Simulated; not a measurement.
## HfO2 (P2_1/c): optical mode 8 Bu against strain, fitted and tested on a withheld row

System: HfO2 (P2_1/c), 8 O and 4 Hf in the cell. From the study “HfO2 (P2_1/c) under biaxial strain in the (001) plane, that of a and b”.

Method: DFT LDA, scalar-relativistic, plane waves, PAW; PAW set soft_1. Settings shared by all rows: cutoff 420 eV, 4×4×4 k-mesh. These are harmonic frequencies at zero temperature: anharmonic shifts, linewidths and thermal expansion are left out. Spin-orbit coupling is left out, which can matter for the heavy elements here. The PAW files were made for PBE; the program adapts parts of them to the functional of the run, but their partial waves stay those of PBE, an approximation that was not tested in this session. Only the zone centre was solved, so an instability at another wavevector cannot show here.

Without the LO-TO term; optical modes are counted from below at rest and tracked from member to member by their patterns, and modes that stay within 0.3 cm⁻¹ of each other stand once; labels, where given, are those at rest; the 10 lowest of 33 levels; the edges not held and the atoms are relaxed in each cell.

The table, with one value held back:

| strain (%) | optical mode 8 Bu (cm⁻¹) |
| --- | --- |
| -4 | ? |
| -3 | 213.81 |
| -2 | 228.36 |
| -1 | 235.64 |
| 0 | 235.91 |
| 1 | 228.30 |
| 2 | 215.72 |
| 3 | 199.11 |
| 4 | 177.84 |

**Question.** Fit the rows given and predict the optical mode 8 Bu at strain = -4 %.

**Law.** A mode that keeps its pattern shifts smoothly with strain, linearly at first; a cubic holds the slope and its change. In symbols, ω = c0 + c1 x + c2 x² + c3 x³, x in %, with optical mode 8 Bu in cm⁻¹.

**Fit.** Least squares on 8 rows gives c0 = 235.314, c1 = -3.7457, c2 = -3.2274 and c3 = 0.14326.

| strain (%) | computed | fit | computed − fit |
| --- | --- | --- | --- |
| -3 | 213.81 | 213.636 | 0.174 |
| -2 | 228.36 | 228.750 | -0.390 |
| -1 | 235.64 | 235.689 | -0.049 |
| 0 | 235.91 | 235.314 | 0.596 |
| 1 | 228.30 | 228.484 | -0.184 |
| 2 | 215.72 | 216.059 | -0.339 |
| 3 | 199.11 | 198.898 | 0.212 |
| 4 | 177.84 | 177.861 | -0.021 |

At zero strain the mode shifts by -3.75 cm⁻¹, or -1.59 %, for each percent of strain.

**Prediction.** At strain = -4 % the law predicts 189.490 cm⁻¹. The computed value is 193.47 cm⁻¹, 3.980 above the prediction (2.1 % of it). The row lies beyond the fitted rows, so this is an extrapolation. The miss is 13 times the rms residual of the fit, 0.303.

So the prediction fails: the law follows the fitted rows but not this one.

Wall times in the study that this comes from, which may hold more runs than are used here (LDA, HfO2, 12 atoms, k-mesh 4×4×4, cutoff 420 eV), all on 8 threads of Arm Neoverse V2, shared host:

| run | runs | wall time |
| --- | --- | --- |
| cell relaxation | 10 | 23 to 48 s each |
| DFPT phonons | 9 | 2.8 to 3 min each |

[Hosts, paths, dates, database ids (printed as entryN), source tags and the programs' standing remarks are cut or masked in the printed files.]
